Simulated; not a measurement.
# Magnetic state of YMnNi4 from several starts, part 2 of 2

Does YMnNi4 prefer parallel or opposed moments?

Plane-wave spin-polarised DFT; first run at LDA; each input names its own settings.

So far, largest site moment (μB): step 2 (start 1: ferro +++++) 3.84; step 3 (start 2: ferri +++−−) 3.84; step 4 (start 3: antiferro q=(0,0,1/2) +−+−+−+−−+) 3.87.

## Step 5: Run 4 (antiferro q=(0,1/2,0) +−+−−++−+−)

Level of this step: LDA; plane-wave spin-polarised DFT, collinear, default PAW files, self-consistent single point.

The density is converged from the given moments; the state reached depends on that start.

This order needs a doubled cell of 12 atoms.

This run holds the same structure in another cell (b 4.911 → 9.822 Å, c 9.822 → 4.911 Å).

Input file input.yaml:

```yaml
crystal:
  lattice:
    - [0.0, 3.472464, 3.472464]
    - [6.944928, 0.0, 6.944928]
    - [3.472464, 3.472464, 0.0]
  atoms:
    - { symbol: "Y", position: [0.0, 0.0, 0.0] }
    - { symbol: "Y", position: [0.0, 0.5, 0.0] }
    - { symbol: Mn, position: [0.25, 0.125, 0.25], spin: 3.5 }
    - { symbol: Mn, position: [0.25, 0.625, 0.25], spin: -3.5 }
    - { symbol: Ni, position: [0.62422433, 0.312112165, 0.127327], spin: 1.0 }
    - { symbol: Ni, position: [0.62422433, 0.812112165, 0.127327], spin: -1.0 }
    - { symbol: Ni, position: [0.62422433, 0.0636635, 0.62422433], spin: -1.0 }
    - { symbol: Ni, position: [0.62422433, 0.5636635, 0.62422433], spin: 1.0 }
    - { symbol: Ni, position: [0.127327, 0.312112165, 0.62422433], spin: 1.0 }
    - { symbol: Ni, position: [0.127327, 0.812112165, 0.62422433], spin: -1.0 }
    - { symbol: Ni, position: [0.62422433, 0.312112165, 0.62422433], spin: 1.0 }
    - { symbol: Ni, position: [0.62422433, 0.812112165, 0.62422433], spin: -1.0 }
magnetization:
  spin_polarized: true
kpoints:
  mp_grid: { grid: [8, 4, 8] }
hamiltonian:
  xc: lda
scf:
  occupations: { method: fermi_dirac, width: 0.1 }
  lower_state_search: "off"
checkpoint:
  write: ground.run
  compress: false
  write_wavefunctions: false
  write_every: 100000
```

Launch:

```sh
$ dft run input.yaml --threads 4 --pin off --max-ram 8192MiB --backend cpu --events-out ev --progress --plain --runs-dir out
```

Numbers of over 12 decimals in the logs are rounded to 6 here.

What it wrote:

```text
[...]
Crystal: 12 atoms, lattice volume = 167.484 Å³
Basis set: ecut = 420 eV, 3261 PW (Γ)
Bands: 127, of which v1, the nominal top of the filled ones, is band 98 counted from 1 (97 counted from 0)
Symmetry: 6 space group operations
[...]
k-points: 35 of 256 (time reversal used)
[...]
Starting moments: Σ|m| = 15 μB on 10 of 12 sites
[...]
Free energy (F): -61362.565958 eV
[...]
Internal energy: -61362.203754 eV  (E = F + TS)
E sigma→0 (E₀):  -61362.384856 eV
Entropy (-TS):   -0.362204 eV (-30.184 meV/atom)
Fermi energy:    15.255300 eV
[...]
[key lines of the parts left out:]
SCF converged after 21 iterations
Magnetization: 0.0000 μB (98.0000 up, 98.0000 down)
```

The job ended after 35 s (4 threads of Arm Neoverse V2, shared host; peak memory 1.3 GiB).

The run ends antiferromagnetic, with moments up to 3.87 μB; some typed moments turned over, 6.43 meV an atom above the first run in free energy.

## Step 6: Start 5: antiferro q=(0,0,1/2) +−+−+−+−+−

This order needs a doubled cell of 12 atoms.

Input file input.yaml:

```yaml
crystal:
  lattice:
    - [0.0, 3.472464, 3.472464]
    - [3.472464, 0.0, 3.472464]
    - [6.944928, 6.944928, 0.0]
  atoms:
    - { symbol: "Y", position: [0.0, 0.0, 0.0] }
    - { symbol: "Y", position: [0.0, 0.0, 0.5] }
    - { symbol: Mn, position: [0.25, 0.25, 0.125], spin: 3.5 }
    - { symbol: Mn, position: [0.25, 0.25, 0.625], spin: -3.5 }
    - { symbol: Ni, position: [0.62422433, 0.62422433, 0.0636635], spin: 1.0 }
    - { symbol: Ni, position: [0.62422433, 0.62422433, 0.5636635], spin: -1.0 }
    - { symbol: Ni, position: [0.62422433, 0.127327, 0.312112165], spin: 1.0 }
    - { symbol: Ni, position: [0.62422433, 0.127327, 0.812112165], spin: -1.0 }
    - { symbol: Ni, position: [0.127327, 0.62422433, 0.312112165], spin: 1.0 }
    - { symbol: Ni, position: [0.127327, 0.62422433, 0.812112165], spin: -1.0 }
    - { symbol: Ni, position: [0.62422433, 0.62422433, 0.312112165], spin: 1.0 }
    - { symbol: Ni, position: [0.62422433, 0.62422433, 0.812112165], spin: -1.0 }
magnetization:
  spin_polarized: true
kpoints:
  mp_grid: { grid: [8, 8, 4] }
hamiltonian:
  xc: lda
scf:
  occupations: { method: fermi_dirac, width: 0.1 }
  lower_state_search: "off"
checkpoint:
  write: ground.run
  compress: false
  write_wavefunctions: false
  write_every: 100000
```

What it wrote:

```text
[...]
Crystal: 12 atoms, lattice volume = 167.484 Å³
Basis set: ecut = 420 eV, 3261 PW (Γ)
Bands: 127, of which v1, the nominal top of the filled ones, is band 98 counted from 1 (97 counted from 0)
Symmetry: 6 space group operations
[...]
k-points: 35 of 256 (time reversal used)
[...]
Starting moments: Σ|m| = 15 μB on 10 of 12 sites
[...]
Free energy (F): -61362.565958 eV
[...]
Internal energy: -61362.203746 eV  (E = F + TS)
E sigma→0 (E₀):  -61362.384852 eV
Entropy (-TS):   -0.362212 eV (-30.184 meV/atom)
Fermi energy:    15.255323 eV
[...]
[key lines of the parts left out:]
SCF converged after 22 iterations
Magnetization: 0.0000 μB (98.0000 up, 98.0000 down)
```

It took 34 s on 4 threads; peak memory 1.3 GiB; 2.3 min of CPU time.

The run ends antiferromagnetic, with moments up to 3.87 μB; some typed moments fell under 0.15 μB, 6.43 meV an atom above the first run in free energy.

## Step 7: Order 6, typed as antiferro q=(0,1/2,1/2) +−+−+−+−+−

The cell is doubled to 12 atoms to hold this order.

This run holds the same structure in another cell (b 4.911 → 9.822 Å, c 9.822 → 8.506 Å, α 60.0 → 30.0°, β 60.0 → 54.7°).

Input file input.yaml:

```yaml
crystal:
  lattice:
    - [0.0, 3.472464, 3.472464]
    - [6.944928, 0.0, 6.944928]
    - [6.944928, 3.472464, 3.472464]
  atoms:
    - { symbol: "Y", position: [0.0, 0.0, 0.0] }
    - { symbol: "Y", position: [0.0, 0.5, 0.0] }
    - { symbol: Mn, position: [0.25, 0.0, 0.25], spin: 3.5 }
    - { symbol: Mn, position: [0.25, 0.5, 0.25], spin: -3.5 }
    - { symbol: Ni, position: [0.62422433, 0.248448665, 0.127327], spin: 1.0 }
    - { symbol: Ni, position: [0.62422433, 0.748448665, 0.127327], spin: -1.0 }
    - { symbol: Ni, position: [0.62422433, 0.751551335, 0.62422433], spin: 1.0 }
    - { symbol: Ni, position: [0.62422433, 0.251551335, 0.62422433], spin: -1.0 }
    - { symbol: Ni, position: [0.127327, 0.0, 0.62422433], spin: 1.0 }
    - { symbol: Ni, position: [0.127327, 0.5, 0.62422433], spin: -1.0 }
    - { symbol: Ni, position: [0.62422433, 0.0, 0.62422433], spin: 1.0 }
    - { symbol: Ni, position: [0.62422433, 0.5, 0.62422433], spin: -1.0 }
magnetization:
  spin_polarized: true
kpoints:
  mp_grid: { grid: [8, 4, 8] }
hamiltonian:
  xc: lda
scf:
  occupations: { method: fermi_dirac, width: 0.1 }
  lower_state_search: "off"
checkpoint:
  write: ground.run
  compress: false
  write_wavefunctions: false
  write_every: 100000
```

What it wrote:

```text
[...]
Free energy (F): -61362.571824 eV
[...]
Internal energy: -61362.213929 eV  (E = F + TS)
E sigma→0 (E₀):  -61362.392876 eV
Entropy (-TS):   -0.357895 eV (-29.825 meV/atom)
Fermi energy:    15.262501 eV
[...]
[key lines of the parts left out:]
SCF converged after 21 iterations
Magnetization: 0.0000 μB (98.0000 up, 98.0000 down)
```

The job ended after 70 s (4 threads; peak memory 1.7 GiB).

The run ends antiferromagnetic, with moments up to 3.88 μB; some typed moments fell under 0.15 μB, 5.94 meV an atom above the first run in free energy.

## Step 8: The states side by side

Lowest of the starts tried; no proof of the ground state; «order kept» is no where a typed moment turned over or fell under 0.15 μB. Ranking, by row:

| typed order | final state | order kept | energy over the lowest (meV an atom) | energy (meV a magnetic atom) | largest moment (μB) | net moment (μB a cell) | atoms |
| --- | --- | --- | --- | --- | --- | --- | --- |
| ferro +++++ | ferromagnetic | yes | 0 | 0 | 3.839 | 5.238 | 6 |
| ferri +++-- | ferromagnetic | no | 0 | 0 | 3.839 | 5.238 | 6 |
| antiferro q=(0,1/2,1/2) +-+-+-+-+- | antiferromagnetic | no | 5.936 | 7.123 | 3.878 | 0 | 12 |
| antiferro q=(0,0,1/2) +-+-+-+-+- | antiferromagnetic | no | 6.425 | 7.71 | 3.872 | 0 | 12 |
| antiferro q=(0,0,1/2) +-+-+-+--+ | antiferromagnetic | no | 6.425 | 7.71 | 3.872 | 0 | 12 |
| antiferro q=(0,1/2,0) +-+--++-+- | antiferromagnetic | no | 6.425 | 7.71 | 3.872 | 0 | 12 |

## Step 9: What came out

```yaml
lowest_state_found: ferromagnetic (typed ferro +++++)
largest_site_moment_in_that_state: 3.84 μB
net_moment_a_cell_in_that_state: 5.24 μB
next_state: antiferromagnetic, 7.12 meV a magnetic atom higher
```

In words: Of the runs that finished, the ferromagnetic state from the start «ferro +++++» lies lowest, with moments up to 3.84 μB, 7.1 meV a magnetic atom below the next, an antiferromagnetic state. 5 of 6 starts lost or turned typed moments, so their energies belong to the state reached, not the one typed. These are free energies at a smearing of 0.1 eV; extrapolated to zero width the step to the next state is 8.31 meV a magnetic atom.

What this leaves open: Only free energies at a smearing of 0.1 eV are compared; with states at the Fermi level the differences shift at zero width. Only 3 distinct collinear end states were compared; further patterns, canted and longer-period orders are not in the ranking. The cell is a computed entry of a database, at its computed volume; whether it is the phase that this substance takes at low temperature was not checked, so the results belong to this structure alone. The program's own search for lower states was off in the run that this rests on.

[Logs and program files are shortened in this print: banners, set-up blocks, solver, clock and traceback lines can be left out without a mark of their own.]

[Logs are printed without paths, hosts, clocks, repeated set-up lines and the standing remarks that a program may print on its own settings, such as how far it seeks lower states.]

[Hosts, paths, dates, database ids (printed as entryN), source tags and the programs' standing remarks are cut or masked in the printed files.]

[Where a cell is said to come from a database of computed structures, the database is the Materials Project.]
